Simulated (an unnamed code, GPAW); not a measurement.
**Accuracy in the optics of VSe2 (model structure)**

Aim: to see which settings the spectrum of VSe2 (model structure) depends on. The structure is a model built here, which may or may not match a known phase. The cell is first relaxed with the unnamed code.

Method: DFT, LDA, plane-wave PAW (GPAW data sets), scalar-relativistic, RPA, optical limit, in GPAW 26.7.0.

## 1. The starting structure

The cell holds 3 atoms: 2 Se and 1 V. Its edges and angles: a = 3.425 Å, b = 3.425 Å, c = 30.164 Å, α = 90.0°, β = 90.0°, γ = 120.0°. All S replaced by Se in a single layer of VS2. Vacuum lies along c. The height across the vacuum is the one that the program set for its solve, not the one typed.

## 2. Relaxation

The structure was built or cut out here, so it is relaxed before any spectrum is computed.

This step: DFT, LDA, plane-wave PAW, default files, scalar-relativistic, relaxation (unnamed code).

File input.yaml:

```yaml
crystal:
  lattice:
    - [3.4249285174, 0.0, 0.0]
    - [-1.7124642587, 2.9660751022, 0.0]
    - [0.0, 0.0, 18.96166474]
  atoms:
    - { symbol: Se, position: [0.3333333333, 0.6666666667, 0.58390492] }
    - { symbol: Se, position: [0.3333333333, 0.6666666667, 0.41609508] }
    - { symbol: V, position: [0.0, 0.0, 0.5], spin: 2.0 }
  periodic: [true, true, false]
magnetization:
  spin_polarized: true
kpoints:
  mp_grid: { grid: [8, 8, 1] }
scf:
  occupations: { method: fermi_dirac, width: 0.05 }
hamiltonian:
  xc: lda
output:
  forces: true
  stress: true
relax:
  f_tol: 0.02
  max_steps: 50
  cell: {}
```

Run with:

```sh
$ dft run input.yaml --threads 1 --pin off --max-ram 4096MiB --backend cpu --events-out ev --progress --plain --runs-dir out
```

Numbers of over 12 decimals in the logs are rounded to 6 here.

Log:

```text
[...]
cell:  # Å, volume = 272.9169 Å³
    - [3.232258, 0, 0.0]
    - [-1.616129, 2.799218, 0.0]
    - [0.0, 0.0, 30.163908]
  atoms:
    - { symbol: Se, position: [0.333333, 0.666667, 0.366681] }
    - { symbol: Se, position: [0.333333, 0.666667, 0.261940] }
    - { symbol: V, position: [0, -2.878355989888597e-17, 0.314310] }
[key lines of the parts left out:]
SCF converged after 8 iterations
Magnetization: 0.6688 μB (22.8344 up, 22.1656 down)
Free energy (F): -13629.005555 eV
Fermi energy:    -5.679306 eV
P = ½ c Tr σ = -0.0062 N/m
```

It took 83 s on 1 thread of Arm Neoverse V2, shared host; peak memory 0.58 GiB.

With the open boundary the program solves in a cell lengthened to 30.2 Å along the normal; volumes below are of that cell.

Relaxation path:

```csv
step,energy less that of the first step (eV),largest force component (eV/Å),volume (Å³)
1,0.0000,0.8227,306.42
2,-0.2659,0.1324,278.40
3,-0.2651,0.2360,268.12
4,-0.2740,0.0083,273.36
5,-0.2740,0.0011,272.92
6*,-0.2727,0.0013,272.92
```

Relaxation steps marked * repeat the geometry before them on a plane-wave basis chosen anew for their cell, so energy and pressure can jump there. Relaxation step 3 was tried and not accepted.

The run keeps the 12 symmetry operations that it works with, so distortions that break them were not tested.

```csv
cell as run,before,after,change
a (Å),3.425,3.232,-5.6 %
b (Å),3.425,3.232,-5.6 %
```

The atoms that moved most (Å, along periodic axes as changes of fractional coordinates times the final cell, across vacuum about the mean position):

```csv
atom,dx,dy,dz,length
Se2,0.000,0.000,0.011,0.011
Se1,0.000,0.000,-0.011,0.011
```

The relaxed structure:

```xyz
3
Lattice="3.2323 0.0000 0.0000 -1.6161 2.7992 0.0000 0.0000 0.0000 30.1639" Properties=species:S:1:pos:R:3
Se    0.0000    1.8661   11.0605
Se    0.0000    1.8661    7.9011
V     0.0000    0.0000    9.4808
```

The relaxation ends with a largest force component of 0.0013 eV/Å.

## 3. Ground state

First the ground state: is it a metal or has it a gap?

This step: DFT, LDA, plane-wave PAW (GPAW data sets), scalar-relativistic, ground state (GPAW 26.7.0).

The cell differs from the one that the last finished run ended in (c 30.164 → 18.962 Å).

File gs.py:

```python
from ase import Atoms
from ase.dft.bandgap import bandgap
from gpaw import GPAW, PW, FermiDirac

atoms = Atoms(['Se', 'Se', 'V'],
              cell=[[3.232258346521, 0.000000000029, 0.000000000000],
                    [-1.616129173286, 2.799217839667, 0.000000000000],
                    [0.000000000000, 0.000000000000, 18.961664740000]],
              scaled_positions=[[0.333333333333, 0.666666666667, 0.583309519100],
                                [0.333333333333, 0.666666666667, 0.416690480900],
                                [0.000000000000, 1.000000000000, 0.500000000000]],
              pbc=[True, True, False])
atoms.set_initial_magnetic_moments([0.0, 0.0, 2.0])
atoms.calc = GPAW(mode=PW(500), xc='LDA', kpts={'size': (8, 8, 1), 'gamma': True},
                  occupations=FermiDirac(0.05), maxiter=150, txt='gs.txt')
print('energy (eV)', atoms.get_potential_energy())
print('Fermi level (eV)', atoms.calc.get_fermi_level())
print('valence electrons', atoms.calc.get_number_of_electrons())
print('gap (eV)', bandgap(atoms.calc, output=None)[0])
print('direct gap (eV)', bandgap(atoms.calc, direct=True, output=None)[0])
print('moments', atoms.get_magnetic_moments().round(3).tolist())
atoms.calc.write('gs.gpw')
```

Run with:

```sh
$ OMP_NUM_THREADS=1 python gs.py
```

Log:

```text
__  _  _
 | _ |_)|_||  |
 |__||  | ||/\| - 26.7.0

Versions:
  Python: 3.12.14
  ASE:    3.29.0
  Numpy:  2.5.5
  Scipy:  1.18.1
  Libxc:  7.0.0

Input parameters:
  mode=PW(ecut=500.0),
  kpts=MonkhorstPack(size=(8, 8, 1), gamma=True),
  maxiter=150,
  occupations=Occupations(name='fermi-dirac', width=0.05, fixmagmom=False),
  xc=XC(name='LDA')

Diagonalizing LCAO Hamiltonian
Converting LCAO to pw mode

           Se

[...]
|          5 |       -14.866 |     1.000 |       -14.856 |     1.000 |
[...]
|         19 |         4.403 |     0.000 |         4.430 |     0.000 |
|         20 |         5.501 |     0.000 |         5.608 |     0.000 |

No gap
No difference between direct/indirect transitions
vacuum-level: 4.185  # V

--- standard output ---
energy (eV) -19.884096
Fermi level (eV) -1.502210
valence electrons 25.0
gap (eV) 0.0
direct gap (eV) 0.0
moments [-0.012, -0.012, 0.584]
[key lines of the parts left out:]
Converged in 14 steps
Free energy:     -19.891288
dipole moment: (-8.321568, -4.256520, 0.000143)  # |e|*Ang
```

Numbers from this step:

* energy: -19.88 eV
* Fermi energy: -1.502 eV
* electrons: 25
* site moments: -0.012, -0.012, 0.584 μB

There are states at the Fermi level within the smearing, so the occupations stay smeared and the carriers get a Drude term.

## 4. Bands for the response

At the fixed density, many empty bands are solved on the mesh of the response, since the spectrum sums over them.

This step: DFT, LDA, plane-wave PAW (GPAW data sets), scalar-relativistic, bands at fixed density (GPAW 26.7.0).

File nscf.py:

```python
from ase.dft.bandgap import bandgap
from gpaw import GPAW, FermiDirac

calc = GPAW('gs.gpw').fixed_density(kpts={'size': (30, 30, 1), 'gamma': True}, nbands=52, convergence={'bands': 46},
                                    occupations=FermiDirac(0.05), txt='nscf.txt')
print('gap (eV)', bandgap(calc, output=None)[0])
print('direct gap (eV)', bandgap(calc, direct=True, output=None)[0])
print('top band over the Fermi level (eV)', min(calc.get_eigenvalues(kpt=k)[45] for k in range(len(calc.get_ibz_k_points()))) - calc.get_fermi_level())
calc.write('full.gpw', mode='all')
```

Run with:

```sh
$ OMP_NUM_THREADS=1 python nscf.py
```

Log:

```text
Diagonalizing LCAO Hamiltonian
Converting LCAO to pw mode
convergence criteria:
- Maximum integral of absolute [eigenst]ate change: 4e-08 eV^2 / valence electron
maximum number of iterations: 150

SCF iterations
|iter     |      energy | eigst |  dens |  magmom |
|iter:   1||             | +3.48 |       |  +0.6731|
|iter:   2||             | +2.19 |       |  +0.6731|
|iter:   3||             | +1.40 |       |  +0.6731|
[...]
|iter:  14||             | -6.74 |       |  +0.6731|
|iter:  15||             | -7.21 |       |  +0.6731|
|iter:  16||             | -7.62c|       |  +0.6731|
SCF steps: 16
  __  _  _
 | _ |_)|_||  |
 |__||  | ||/\| - 26.7.0

Versions:
  Python: 3.12.14
  ASE:    3.29.0
  Numpy:  2.5.5
  Scipy:  1.18.1
  Libxc:  7.0.0

Input parameters:
  mode=PW(ecut=500.0),
  convergence={'bands': 46},
  gpts=array([18, 18, 98]),
  kpts=MonkhorstPack(size=(30, 30, 1), gamma=True),
  maxiter=150,
  nbands=52,
  occupations=Occupations(name='fermi-dirac', width=0.05, fixmagmom=False),
  parallel={},
  xc=XC(name='LDA')

--- standard output ---
gap (eV) 0.0
direct gap (eV) 0.0
top band over the Fermi level (eV) 18.360386
```

## 5. Dielectric function, RPA

Transitions between filled and empty bands, summed over the zone, give the optical response, so mesh, band count and broadening shape it.

The induced potential is part of this response.

This step: DFT, LDA, plane-wave PAW (GPAW data sets), scalar-relativistic, RPA, optical limit (GPAW 26.7.0).

File df.py:

```python
from gpaw.response.df import DielectricFunction

df = DielectricFunction('full.gpw', frequencies={'type': 'nonlinear', 'domega0': 0.03, 'omega2': 8},
                        ecut=80,
                        eta=0.15,
                        nbands=46,
                        truncation='2D',
                        rate=0.1,
                        txt='df.txt')
for direction in ['x', 'z']:
    df.get_polarizability(xc='RPA', direction=direction, filename=f'df_{direction}.csv')
```

Run with:

```sh
$ OMP_NUM_THREADS=1 python df.py
```

Log:

```text
Using integrator: PointIntegrator
NonLinearFrequencyDescriptor(from 0.000 to 87.150 eV, 528 points)
Nonperiodic BCs:  [False False  True]
Using integrator: PointIntegrator
NonLinearFrequencyDescriptor(from 0.000 to 87.150 eV, 528 points)
Nonperiodic BCs:  [False False  True]
Using integrator: PointIntegrator

Calculating chi0 body with:
    Ground state adapter containing:
    Number of spins: 2
    Number of kpoints: 900
    Number of irreducible kpoints: 91
    Number of completely occupied states: 10
    Number of partially occupied states: 13

[...]
Integral kind: spectral function wings

Calculating drude chi0 with:
    Number of frequency points:528
    Plasma frequency decay rate: 0.1 eV

    Ground state adapter containing:
    Number of spins: 2
    Number of kpoints: 900
    Number of irreducible kpoints: 91
    Number of completely occupied states: 10
    Number of partially occupied states: 13

Symmetries of q_c:
    Direct symmetries (Uq -> q): 12
    Indirect symmetries (TUq -> q): 12
In total 24 allowed symmetries.

91 groups of equivalent kpoints. 89.888889% reduction.

Integral kind: intraband
Plasma frequency:
[[1.27+0.j 0.  +0.j 0.  +0.j]
 [0.  +0.j 1.27+0.j 0.  +0.j]
 [0.  +0.j 0.  +0.j 0.  -0.j]]
```

This step gave:

```
strongest absorbance peak : 3.358 eV
peak absorbance           : 16.17 %
```

The absorbance of the free sheet, E ∥ x has structure finer than the step of the table below, so its rows give means over 0.5 eV, whole bins alone (the curve runs from 0.305 to 18.3 eV). Peaks (eV: height): 3.34: 16.2, 5.32: 14.1, 9.48: 14.9, 12.42: 9.16.

The absorbance of the free sheet, E ∥ x by photon energy; means over each step:

```csv
photon energy (eV),"absorbance of the free sheet, E ∥ x (%)"
1.0,1.67
1.5,3.66
2.0,7.18
2.5,8.02
3.0,13.6
3.5,15.6
4.0,12.6
4.5,11.8
5.0,12.4
5.5,12.3
6.0,6.48
6.5,4.83
7.0,3.95
7.5,3.76
8.0,6.00
8.5,7.10
9.0,10.9
9.5,14.4
10.0,12.6
10.5,11.4
11.0,10.6
11.5,8.07
12.0,7.31
12.5,8.73
13.0,7.38
13.5,6.58
14.0,6.34
14.5,6.02
15.0,5.50
15.5,5.01
16.0,4.58
16.5,4.21
17.0,5.25
17.5,5.53
18.0,5.16
```

## 6. Carrier damping, 0.4 eV

The carriers' scattering rate is a typed number in the Drude term.

df.py: that of step 5 with these lines changed.

```diff
@@ -7,5 +7,5 @@
                         truncation='2D',
-                        rate=0.1,
+                        rate=0.4,
                         txt='df.txt')
-for direction in ['x', 'z']:
+for direction in ['x']:
     df.get_polarizability(xc='RPA', direction=direction, filename=f'df_{direction}.csv')
```

Run with:

```sh
$ OMP_NUM_THREADS=1 python df.py
```

Log:

```text
Using integrator: PointIntegrator
NonLinearFrequencyDescriptor(from 0.000 to 87.150 eV, 528 points)
Nonperiodic BCs:  [False False  True]
Using integrator: PointIntegrator
NonLinearFrequencyDescriptor(from 0.000 to 87.150 eV, 528 points)
Nonperiodic BCs:  [False False  True]
Using integrator: PointIntegrator

Calculating chi0 body with:
    Ground state adapter containing:
    Number of spins: 2
    Number of kpoints: 900
    Number of irreducible kpoints: 91
    Number of completely occupied states: 10
    Number of partially occupied states: 13

[...]
Integral kind: spectral function wings

Calculating drude chi0 with:
    Number of frequency points:528
    Plasma frequency decay rate: 0.4 eV

    Ground state adapter containing:
    Number of spins: 2
    Number of kpoints: 900
    Number of irreducible kpoints: 91
    Number of completely occupied states: 10
    Number of partially occupied states: 13

Symmetries of q_c:
    Direct symmetries (Uq -> q): 12
    Indirect symmetries (TUq -> q): 12
In total 24 allowed symmetries.

91 groups of equivalent kpoints. 89.888889% reduction.

Integral kind: intraband
Plasma frequency:
[[1.27+0.j 0.  +0.j 0.  +0.j]
 [0.  +0.j 1.27+0.j 0.  +0.j]
 [0.  +0.j 0.  +0.j 0.  -0.j]]
```

Read-outs, printed or worked out from the files:

```
strongest absorbance peak : 3.357 eV
peak absorbance           : 16.23 %
```

The runs together. Absorbance of the free sheet against photon energy; read off at these points:

```csv
photon energy (eV),base run (%),"carrier damping, 0.4 eV (%)"
0.50,1.42,-
1.00,1.62,-
1.50,3.53,3.85
2.00,7.69,7.87
2.50,7.61,7.73
3.00,14.0,14.1
3.34,16.2,16.2
3.50,15.6,15.7
4.00,12.4,12.5
4.50,12.0,12.1
5.00,12.2,12.2
5.32,14.1,14.1
5.50,13.0,13.0
6.00,6.19,6.22
6.50,4.85,4.87
7.00,3.92,3.93
7.50,3.61,3.62
8.00,6.40,6.41
8.50,6.59,6.60
9.00,10.8,10.8
9.50,14.8,14.9
10.00,12.3,12.3
10.50,11.1,11.1
11.00,10.9,10.9
11.50,8.25,8.26
12.00,7.23,7.23
12.42,9.15,9.16
12.50,9.13,9.13
13.00,7.43,7.43
13.50,6.50,6.50
14.00,6.29,6.29
14.50,6.05,6.06
15.00,5.49,5.50
15.50,5.01,5.01
16.00,4.65,4.65
16.50,4.06,4.07
17.00,5.28,5.28
17.39,5.56,5.57
17.50,5.56,5.56
18.00,5.22,5.22
```

The strongest peak stays at 3.36 eV.

## 7. Local-field cutoff, 100 eV

The size of the dielectric matrix is changed.

File df.py:

```python
from gpaw.response.df import DielectricFunction

df = DielectricFunction('full.gpw', frequencies={'type': 'nonlinear', 'domega0': 0.03, 'omega2': 8},
                        ecut=100,
                        eta=0.15,
                        nbands=46,
                        truncation='2D',
                        rate=0.1,
                        txt='df.txt')
for direction in ['z']:
    df.get_polarizability(xc='RPA', direction=direction, filename=f'df_{direction}.csv')
```

Run with:

```sh
$ OMP_NUM_THREADS=1 python df.py
```

Log:

```text
Using integrator: PointIntegrator
NonLinearFrequencyDescriptor(from 0.000 to 87.150 eV, 528 points)
Nonperiodic BCs:  [False False  True]
Using integrator: PointIntegrator
NonLinearFrequencyDescriptor(from 0.000 to 87.150 eV, 528 points)
Nonperiodic BCs:  [False False  True]
Using integrator: PointIntegrator

Calculating chi0 body with:
    Ground state adapter containing:
    Number of spins: 2
    Number of kpoints: 900
    Number of irreducible kpoints: 91
    Number of completely occupied states: 10
    Number of partially occupied states: 13

[...]
Integral kind: spectral function wings

Calculating drude chi0 with:
    Number of frequency points:528
    Plasma frequency decay rate: 0.1 eV

    Ground state adapter containing:
    Number of spins: 2
    Number of kpoints: 900
    Number of irreducible kpoints: 91
    Number of completely occupied states: 10
    Number of partially occupied states: 13

Symmetries of q_c:
    Direct symmetries (Uq -> q): 12
    Indirect symmetries (TUq -> q): 12
In total 24 allowed symmetries.

91 groups of equivalent kpoints. 89.888889% reduction.

Integral kind: intraband
Plasma frequency:
[[1.27+0.j 0.  +0.j 0.  +0.j]
 [0.  +0.j 1.27+0.j 0.  +0.j]
 [0.  +0.j 0.  +0.j 0.  -0.j]]
```

(Part 1 of 2 ends here.)

[Machine, clock and banner lines and Python warnings are left out of the logs.]

[Logs are printed without paths, hosts, clocks, repeated set-up lines and the standing remarks that a program may print on its own settings, such as how far it seeks lower states.]

[Hosts, paths, dates, database ids (printed as entryN), source tags and the programs' standing remarks are cut or masked in the printed files.]
